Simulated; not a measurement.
**Optical response of MgHg2P2 (model structure)**

Aim: the dielectric function of MgHg2P2 (model structure), and the optical constants that follow from it. The cell was made here by substitution or stacking, whether or not such a phase is known. It was built so: All Ca replaced by Mg and Cd replaced by Hg in the P-3m1 structure of CaCd2P2.

Program: an electronic-structure code. Level of theory: DFT, PBE, plane-wave PAW, default files, scalar-relativistic, independent-particle optical response without local fields. Results are calculated unless marked as measured.

This is a report of a sequence of runs, with most program output left out.

### 1. Starting point

Symmetry: P-3m1, No. 164, trigonal system. Conventional cell: a = 3.942 Å, b = 3.942 Å, c = 6.480 Å, α = 90.00°, β = 90.00°, γ = 120.00°. Nearest to Hg lie 4 P at 2.41 to 2.57 Å. P has 4 Hg at 2.41 to 2.57 Å and 3 Mg at 2.76 Å nearest. Nearest to Mg lie 6 P at 2.76 Å. All Ca replaced by Mg and Cd replaced by Hg in the P-3m1 structure of CaCd2P2. Farther neighbours are not listed.

### 2. Relaxation

The structure was built or cut out here, so it is relaxed before any spectrum is computed.

This step: DFT, PBE, plane-wave PAW, default files, scalar-relativistic, relaxation.

Input file input.yaml:

```yaml
crystal:
  lattice:
    - [3.94203142, 0.0, 0.0]
    - [-1.97101571, 3.41389935, 0.0]
    - [0.0, 0.0, 6.48034204]
  atoms:
    - { symbol: Hg, position: [0.66666667, 0.33333333, 0.3631] }
    - { symbol: Hg, position: [0.33333333, 0.66666667, 0.6369] }
    - { symbol: P, position: [0.66666667, 0.33333333, 0.7595] }
    - { symbol: P, position: [0.33333333, 0.66666667, 0.2405] }
    - { symbol: Mg, position: [0.0, 0.0, 0.0] }
kpoints:
  mp_grid: { grid: [7, 7, 4] }
scf:
  occupations: { method: fermi_dirac, width: 0.05 }
hamiltonian:
  xc: pbe
  pseudopotentials: { kind: paw }
output:
  forces: true
  stress: true
relax:
  f_tol: 0.02
  max_steps: 50
  cell: {}
```

Started as:

```
$ dft run input.yaml --threads 4 --pin off --max-ram 8192MiB --backend cpu --events-out ev --progress --plain --runs-dir out
```

It took 8.5 s on 4 threads of Intel Xeon Platinum 8488C (Sapphire Rapids), shared host; peak memory 0.54 GiB.

The steps of the relaxation:

```tsv
step	energy less that of the first step (eV)	largest force component (eV/Å)	pressure (GPa)	volume (Å³)
1	0.0000	3.0712	27.89	87.21
2	-1.6870	0.7273	6.61	99.83
3	-1.8618	0.3550	1.70	105.49
4	-1.8929	0.0610	0.22	106.91
5	-1.8938	0.0016	0.00	107.11
6*	-1.9026	0.0009	0.12	107.11
7	-1.9026	0.0025	0.00	107.34
8*	-1.9027	0.0025	0.00	107.34
```

Relaxation steps marked * repeat the geometry before them on a plane-wave basis chosen anew for their cell, so energy and pressure can jump there.

The run keeps the 12 symmetry operations that it works with, so distortions that break them were not tested.

```tsv
conventional cell, symmetrised	before	after	change
a (Å)	3.942	4.208	+6.7 %
b (Å)	3.942	4.208	+6.7 %
c (Å)	6.480	6.999	+8.0 %
volume (Å³/atom)	17.44	21.47	+23.1 %
```

The atoms that moved most (Å, as changes of fractional coordinates times the final cell):

```tsv
atom	dx	dy	dz	length
P3	0.000	0.000	0.223	0.223
P4	0.000	0.000	-0.223	0.223
Hg2	0.000	0.000	0.042	0.042
Hg1	0.000	0.000	-0.042	0.042
```

The relaxed structure:

```cif
data_structure
_symmetry_space_group_name_H-M 'P 1'
_symmetry_Int_Tables_number 1
_cell_length_a 4.2080
_cell_length_b 4.2080
_cell_length_c 6.9993
_cell_angle_alpha 90.000
_cell_angle_beta 90.000
_cell_angle_gamma 120.000
_cell_volume 107.34
loop_
_atom_site_label
_atom_site_type_symbol
_atom_site_fract_x
_atom_site_fract_y
_atom_site_fract_z
_atom_site_occupancy
Hg1 Hg 0.66667 0.33333 0.35715 1
Hg2 Hg 0.33333 0.66667 0.64285 1
P3 P 0.66667 0.33333 0.79132 1
P4 P 0.33333 0.66667 0.20868 1
Mg5 Mg 0.00000 0.00000 0.00000 1
```

The relaxation ends with a largest force component of 0.0025 eV/Å and a pressure of 0.00 GPa.

### 3. Ground state and bands

The self-consistent density comes first; it also tells whether there is a gap, which decides the occupations and the need for a Drude term.

This step: DFT, PBE, plane-wave PAW, default files, scalar-relativistic, ground state.

Input file input.yaml:

```yaml
crystal:
  lattice:
    - [4.2080471838, 0.0, 0.0]
    - [-2.1040235919, 3.6442757615, 0.0]
    - [0.0, 0.0, 6.9992828524]
  atoms:
    - { symbol: Hg, position: [0.6666666667, 0.3333333333, 0.3571483712] }
    - { symbol: Hg, position: [0.3333333333, 0.6666666667, 0.6428516288] }
    - { symbol: P, position: [0.6666666667, 0.3333333333, 0.7913235482] }
    - { symbol: P, position: [0.3333333333, 0.6666666667, 0.2086764518] }
    - { symbol: Mg, position: [0.0, 0.0, 0.0] }
kpoints:
  mp_grid: { grid: [6, 6, 3] }
  band_path:
    path:
      - [[0.0, 0.0, 0.0], [0.5, 0.0, 0.0], [0.33333333, 0.33333333, 0.0], [0.0, 0.0, 0.0], [0.0, 0.0, 0.5], [0.5, 0.0, 0.5], [0.33333333, 0.33333333, 0.5], [0.0, 0.0, 0.5]]
      - [[0.5, 0.0, 0.5], [0.5, 0.0, 0.0]]
      - [[0.33333333, 0.33333333, 0.0], [0.33333333, 0.33333333, 0.5]]
    npoints: 6
scf:
  occupations: { method: fermi_dirac, width: 0.05 }
  n_extra_bands: 9
hamiltonian:
  xc: pbe
  pseudopotentials: { kind: paw }
output:
  forces: true
  stress: true
  populations: true
  write_bands: true
  write_density: true
  write_potential: true
  elf: true
  volumetric_format: npy
```

It took 1.8 s on 4 threads; peak memory 0.52 GiB.

This step gave:

| Item | Value |
| --- | --- |
| free energy | -31061.8108 eV |
| Fermi energy | 10.16 eV |
| electrons | 60 |
| symmetry operations | 12 |
| pressure | 0.08298 GPa |
| volume | 107.3 Å³ |
| gap on the path | 0 eV |

There are states at the Fermi level within the smearing, so the occupations stay smeared and the carriers get a Drude term. The cell is left with a pressure of 0.1 GPa and forces up to 0.01 eV/Å after its relaxation.

The electronic bands at the labelled points (eV, zero at the Fermi level; # counts the bands kept):

```tsv
point	#15	#16	#17	#18	#19	#20	#21	#22
Γ	-0.54	-0.54	-0.20	0.12	0.12	1.33	3.61	4.30
halfway	-2.47	-1.51	-0.36	-0.21	1.03	1.34	3.22	4.10
M	-3.49	-2.26	-2.03	-0.56	0.15	1.44	3.66	4.25
halfway	-3.40	-3.20	-2.07	-1.35	1.30	2.19	2.65	4.28
K	-4.31	-2.50	-2.50	-1.91	1.42	2.63	2.63	5.64
halfway	-2.88	-2.09	-0.84	-0.43	1.73	1.77	2.98	3.77
Γ	-0.54	-0.54	-0.20	0.12	0.12	1.33	3.61	4.30
halfway	-0.44	-0.44	0.04	0.04	0.26	1.56	3.10	3.76
A	-0.28	-0.28	-0.11	-0.11	0.51	1.57	2.96	3.48
halfway	-2.06	-1.89	-1.01	-0.84	1.07	2.11	2.36	4.04
L	-2.22	-1.61	-1.43	-1.20	0.09	1.39	2.34	2.85
halfway	-2.76	-2.60	-1.34	-1.11	0.58	1.41	3.50	3.59
H	-3.42	-3.21	-1.04	-1.04	1.03	1.03	3.38	4.13
halfway	-1.89	-1.84	-1.71	-1.52	1.72	1.77	3.41	3.57
A	-0.28	-0.28	-0.11	-0.11	0.51	1.57	2.96	3.48
jump to L	-2.22	-1.61	-1.43	-1.20	0.09	1.39	2.34	2.85
halfway	-2.94	-2.06	-1.41	-0.87	-0.11	1.56	2.94	3.86
M	-3.49	-2.26	-2.03	-0.56	0.15	1.44	3.66	4.25
jump to K	-4.31	-2.50	-2.50	-1.91	1.42	2.63	2.63	5.64
halfway	-4.03	-2.42	-1.86	-1.86	1.93	1.93	2.14	5.33
H	-3.42	-3.21	-1.04	-1.04	1.03	1.03	3.38	4.13
```

ELF in the ac plane at fractional y = 0.333, with atoms of Hg and P within 0.2 Å of it. It is the smooth field of the valence electrons, not physical close to the nuclei.

Values, 23 rows by 14 columns, each cell a mean:
```
0.19 0.12 0.10 0.11 0.17 0.29 0.45 0.63 0.71 0.74 0.73 0.66 0.51 0.34
0.29 0.15 0.10 0.13 0.24 0.47 0.68 0.80 0.83 0.84 0.84 0.82 0.73 0.55
0.40 0.21 0.13 0.17 0.34 0.62 0.79 0.84 0.76 0.63 0.71 0.83 0.82 0.70
0.43 0.22 0.15 0.19 0.36 0.65 0.81 0.76 0.37 0.10 0.24 0.68 0.82 0.73
0.39 0.22 0.18 0.21 0.33 0.61 0.79 0.66 0.15 0.01 0.05 0.52 0.80 0.70
0.32 0.23 0.22 0.22 0.29 0.53 0.74 0.72 0.32 0.07 0.19 0.63 0.78 0.62
0.27 0.24 0.26 0.25 0.25 0.40 0.63 0.76 0.69 0.56 0.64 0.76 0.70 0.48
0.24 0.26 0.28 0.27 0.24 0.30 0.47 0.66 0.72 0.72 0.72 0.69 0.54 0.34
0.23 0.27 0.30 0.28 0.24 0.23 0.29 0.42 0.49 0.52 0.50 0.44 0.33 0.24
0.20 0.25 0.28 0.26 0.22 0.18 0.19 0.22 0.24 0.25 0.24 0.23 0.20 0.18
0.15 0.19 0.22 0.20 0.16 0.14 0.16 0.19 0.21 0.22 0.21 0.20 0.17 0.14
0.13 0.13 0.14 0.14 0.13 0.16 0.22 0.29 0.35 0.38 0.36 0.31 0.24 0.18
0.16 0.12 0.11 0.12 0.15 0.22 0.29 0.41 0.48 0.51 0.49 0.44 0.33 0.24
0.20 0.17 0.16 0.16 0.19 0.25 0.34 0.47 0.55 0.62 0.57 0.50 0.39 0.28
0.23 0.25 0.27 0.26 0.24 0.26 0.35 0.49 0.60 0.72 0.64 0.52 0.40 0.28
0.29 0.38 0.43 0.40 0.32 0.26 0.32 0.46 0.54 0.60 0.56 0.49 0.36 0.26
0.37 0.51 0.58 0.54 0.42 0.28 0.27 0.39 0.47 0.50 0.49 0.42 0.30 0.25
0.47 0.63 0.69 0.66 0.53 0.33 0.25 0.29 0.36 0.40 0.38 0.31 0.24 0.28
0.54 0.69 0.75 0.71 0.59 0.37 0.24 0.22 0.26 0.29 0.28 0.23 0.21 0.30
0.53 0.68 0.75 0.71 0.58 0.36 0.20 0.13 0.14 0.15 0.14 0.13 0.16 0.29
0.44 0.59 0.65 0.62 0.50 0.30 0.15 0.08 0.06 0.06 0.06 0.07 0.12 0.23
0.26 0.33 0.36 0.36 0.30 0.19 0.13 0.10 0.10 0.10 0.10 0.10 0.11 0.16
0.17 0.17 0.17 0.18 0.18 0.17 0.19 0.26 0.32 0.36 0.34 0.28 0.21 0.17
```
Atoms in or near the plane, at fractional coordinates: Hg at (0.67, 0.36), P at (0.67, 0.79).

Valence density in the ac plane at fractional y = 0.333, with atoms of Hg and P within 0.2 Å of it. It is the smooth field of the valence electrons, not physical close to the nuclei.

Ten steps, logarithmic in the rise over the least value, from '0' (0 e/Å³) to '9' (16 e/Å³), each cell a mean:
```
00000001111100
00000012222211
00000123333321
10000123222321
10001123201332
11111123212322
11111122333321
11211112222211
11111111111111
01111001111100
00000001222110
00000013454321
00000125777531
00000137899742
10001247999852
11111236898742
11111125677532
11111112444321
11111111121111
11111000000000
01110000000000
00000000000000
00000000000000
```
Atoms in or near the plane, at fractional coordinates: Hg at (0.67, 0.36), P at (0.67, 0.79).

### 4. Spectrum

The spectrum is a sum over vertical transitions between filled and empty bands at the fixed density, so many empty bands are needed.

This step: DFT, PBE, plane-wave PAW, default files, scalar-relativistic, independent-particle optical response without local fields.

input.yaml, the sections that differ from step 3:

```yaml
kpoints:
  mp_grid: { grid: [6, 6, 3] }
scf:
  occupations: { method: fermi_dirac, width: 0.05 }
output:
  optics:
    e_range: [0, 22]
    de: 0.05
    sigma: 0.2
    drude_damping: 0.1
    nscf_kmesh: { grid: [9, 9, 5] }
    bands: { spectra_wanted_up_to: 22 }
# crystal, hamiltonian: as in step 3
```

Elapsed: 3.9 min, on 4 threads; peak memory 1.9 GiB; 15 min of CPU time.

Numbers from this step:

```
main peak of the optical conductivity above 1 eV, first axis : 4.111 eV
centre of weight of the strongest loss peak in the window    : 14.98 eV
Drude plasma energy, first axis                              : 2.182 eV
bands summed                                                 : 98
spectra valid up to                                          : 33.70 eV
program's estimate of the k-sum error in Im epsilon          : 0.03 %
electrons in the f-sum                                       : 38.52
```

Table of Im ε by photon energy; read off at these points:

```tsv
photon energy (eV)	E ∥ x or y	E ∥ z
0.50	14.6	6.50
1.00	12.3	17.2
1.50	15.2	30.6
1.85	21.5	37.8
2.00	24.1	33.7
2.10	24.5	27.1
2.50	22.2	13.4
3.00	13.8	12.7
3.50	14.8	10.9
4.00	14.4	11.9
4.50	10.6	10.8
5.00	8.19	10.3
5.50	7.16	6.06
6.00	5.45	4.17
6.50	3.90	2.96
7.00	3.00	2.87
7.50	2.77	3.00
8.00	2.67	2.70
8.50	2.38	2.25
9.00	2.18	1.77
9.50	1.48	1.34
10.00	1.08	1.14
10.50	1.07	1.14
11.00	1.01	1.02
11.50	0.990	0.953
12.00	0.842	0.941
12.50	0.761	0.943
13.00	0.752	0.937
13.50	0.811	0.870
14.00	0.806	0.823
14.50	0.718	0.713
15.00	0.642	0.646
15.50	0.558	0.652
16.00	0.533	0.628
16.50	0.531	0.506
17.00	0.529	0.537
17.50	0.552	0.622
18.00	0.621	0.667
18.50	0.593	0.667
19.00	0.582	0.631
19.50	0.482	0.561
20.00	0.475	0.491
20.50	0.472	0.516
21.00	0.451	0.469
21.50	0.417	0.454
22.00	0.400	0.416
```

Table of Re ε by photon energy:

```tsv
photon energy (eV)	E ∥ x or y	E ∥ z
1	16.2	29.3
2	14.1	-3.62
3	0.865	-1.06
4	-1.32	1.15
5	-3.42	-5.21
6	-3.99	-4.07
7	-2.60	-1.70
8	-1.74	-1.71
9	-1.67	-1.47
10	-1.05	-0.781
11	-0.490	-0.306
12	-0.298	-0.0432
13	0.0343	0.0499
14	0.0903	0.0979
15	0.172	0.263
16	0.379	0.360
17	0.506	0.579
18	0.583	0.594
19	0.518	0.530
20	0.592	0.574
21	0.624	0.607
22	0.670	0.657
```

Table of reflectivity at normal incidence by photon energy; read off at these points:

```tsv
photon energy (eV)	E ∥ x or y (%)	E ∥ z (%)
0.50	46.0	37.2
1.00	42.8	51.3
1.50	46.3	56.0
2.00	51.9	63.5
2.10	52.4	64.0
2.50	53.2	48.2
3.00	46.4	48.0
3.50	46.7	44.0
4.00	50.2	43.3
4.50	54.3	46.2
5.00	49.9	55.8
5.50	52.4	57.9
6.00	53.5	56.9
6.20	54.3	56.3
6.50	53.3	52.1
7.00	50.0	41.1
7.50	43.3	39.0
8.00	42.3	41.8
8.50	40.7	43.9
9.00	43.7	43.8
9.50	49.8	43.4
9.60	50.0	42.6
10.00	44.9	37.0
10.50	36.1	30.4
11.00	30.7	25.3
11.50	28.9	23.9
12.00	26.9	18.3
12.50	21.7	16.5
13.00	16.6	15.9
13.50	13.3	14.2
14.00	14.9	14.7
14.50	13.8	12.4
15.00	12.6	10.1
15.50	9.64	8.69
16.00	7.01	7.88
16.50	5.98	5.88
17.00	4.80	3.93
17.50	4.18	3.96
18.00	4.45	4.65
18.50	4.69	4.75
19.00	4.97	5.14
19.50	4.12	5.02
20.00	3.39	3.69
20.50	3.07	3.46
21.00	2.91	3.19
21.50	2.44	2.86
22.00	2.22	2.41
```

Table of loss function −Im 1/ε at q → 0 by energy loss; read off at these points:

```tsv
energy loss (eV)	E ∥ x or y	E ∥ z
0.50	0.0669	0.0246
1.00	0.0298	0.0149
1.50	0.0253	0.0211
2.00	0.0309	0.0294
2.50	0.0441	0.0742
3.00	0.0724	0.0782
3.50	0.0663	0.0918
4.00	0.0687	0.0834
4.50	0.0791	0.0913
5.00	0.104	0.0774
5.50	0.106	0.0969
6.00	0.119	0.123
6.50	0.145	0.178
7.00	0.191	0.258
7.50	0.248	0.265
8.00	0.263	0.264
8.50	0.298	0.282
9.00	0.289	0.334
9.50	0.307	0.419
10.00	0.474	0.598
10.50	0.647	0.718
11.00	0.800	0.903
11.50	0.856	0.986
12.00	1.06	1.06
12.50	1.28	1.06
12.75	1.33	1.05
13.00	1.33	1.06
13.50	1.19	1.13
14.00	1.23	1.20
14.50	1.35	1.32
14.85	1.41	1.35
15.00	1.45	1.33
15.25	1.51	1.24
15.50	1.45	1.23
16.00	1.25	1.20
16.50	1.13	1.15
17.00	0.988	0.861
17.50	0.884	0.790
18.00	0.856	0.836
18.50	0.913	0.846
19.00	0.959	0.930
19.25	0.992	0.950
19.50	0.931	0.985
20.00	0.825	0.861
20.50	0.775	0.809
21.00	0.761	0.797
21.50	0.692	0.750
22.00	0.657	0.688
```

Values under 1 per cm are given as 1. The absorption coefficient by photon energy:

```tsv
photon energy (eV)	E ∥ x or y (1/cm)	E ∥ z (1/cm)
1.00	1.5e5	1.5e5
2.00	5.3e5	8.8e5
3.00	7.7e5	8.0e5
4.00	1.1e6	9.4e5
5.00	1.3e6	1.5e6
6.00	1.4e6	1.4e6
7.00	1.3e6	1.1e6
8.00	1.3e6	1.3e6
9.00	1.4e6	1.3e6
10.00	1.1e6	1.1e6
11.00	1.0e6	9.2e5
12.00	9.4e5	8.5e5
13.00	7.9e5	8.8e5
14.00	8.5e5	8.6e5
15.00	7.5e5	7.1e5
16.00	6.0e5	6.9e5
17.00	5.8e5	5.6e5
18.00	6.7e5	7.1e5
19.00	7.0e5	7.4e5
20.00	5.9e5	6.1e5
21.00	5.8e5	6.0e5
22.00	5.2e5	5.5e5
```

At chosen wavelengths:

```tsv
wavelength (nm)	n xy	k xy	R (%) xy	1/α xy	n z	k z	R (%) z	1/α z
1064	4.41	1.415	43.6	60 nm	5.70	1.916	53.0	44 nm
800	4.71	1.690	46.9	38 nm	5.46	2.915	56.5	22 nm
450	2.95	3.003	52.1	12 nm	2.73	2.715	48.7	13 nm
405	2.74	2.457	45.3	13 nm	2.39	2.549	46.9	13 nm
365	2.92	2.488	45.8	12 nm	2.36	2.409	44.8	12 nm
248	1.65	2.479	49.9	8.0 nm	1.78	2.892	55.8	6.8 nm
193	0.96	2.108	53.6	7.3 nm	0.80	1.908	53.4	8.1 nm
```

In reflection the computed colour is light grey: x = 0.321, y = 0.338, luminous reflectivity 55 %.

### 5. Summary of results

- gap on the path: 0 eV
- main peak of the optical conductivity above 1 eV, first axis: 4.11 eV
- Drude plasma energy, first axis: 2.18 eV
- centre of weight of the strongest loss peak in the window, first axis: 15.0 eV

In words: At this level (PBE, independent particles) MgHg2P2 is a metal with a Drude plasma energy of 2.2 eV; it reflects 52 % at 550 nm for E ∥ x. The cell grew by 23.1 % in volume. Along x the bare Drude plasma energy is 2.2 eV; Re ε first rises through zero at 0.48 eV, far lower, because interband transitions screen the carriers. Im ε is 16 there, so the loss peak at that energy is weak. The strongest loss structure up to 22 eV has its centre of weight at 15.0 eV; a free-electron gas of the 38.5 electrons in the f-sum would put its plasmon at 22.2 eV. In reflection the computed colour is light grey: x = 0.321, y = 0.338, luminous reflectivity 55 %. In the base run ε includes the program's bounded estimate of what the bands above those summed add. The carriers' damping of 0.1 eV is typed, not computed; at 0.8 eV the carriers give 7 % of Im ε along the first axis; the rest comes from the sum over bands, which at low energy also holds close bands and the noise of the mesh. Spin-orbit coupling is left out although heavy atoms are present. The cell grew by 23 % in the relaxation, which can come from the guessed start or, where layers or molecules are weakly bound, from the missing dispersion term; a larger cell lowers ε. The Fermi-Dirac width of 0.05 eV acts as an electron temperature of 580 K in the carriers' term.

[Logs are printed without paths, hosts, clocks, repeated set-up lines and the standing remarks that a program may print on its own settings, such as how far it seeks lower states.]

[Hosts, paths, dates, database ids (printed as entryN), source tags and the programs' standing remarks are cut or masked in the printed files.]
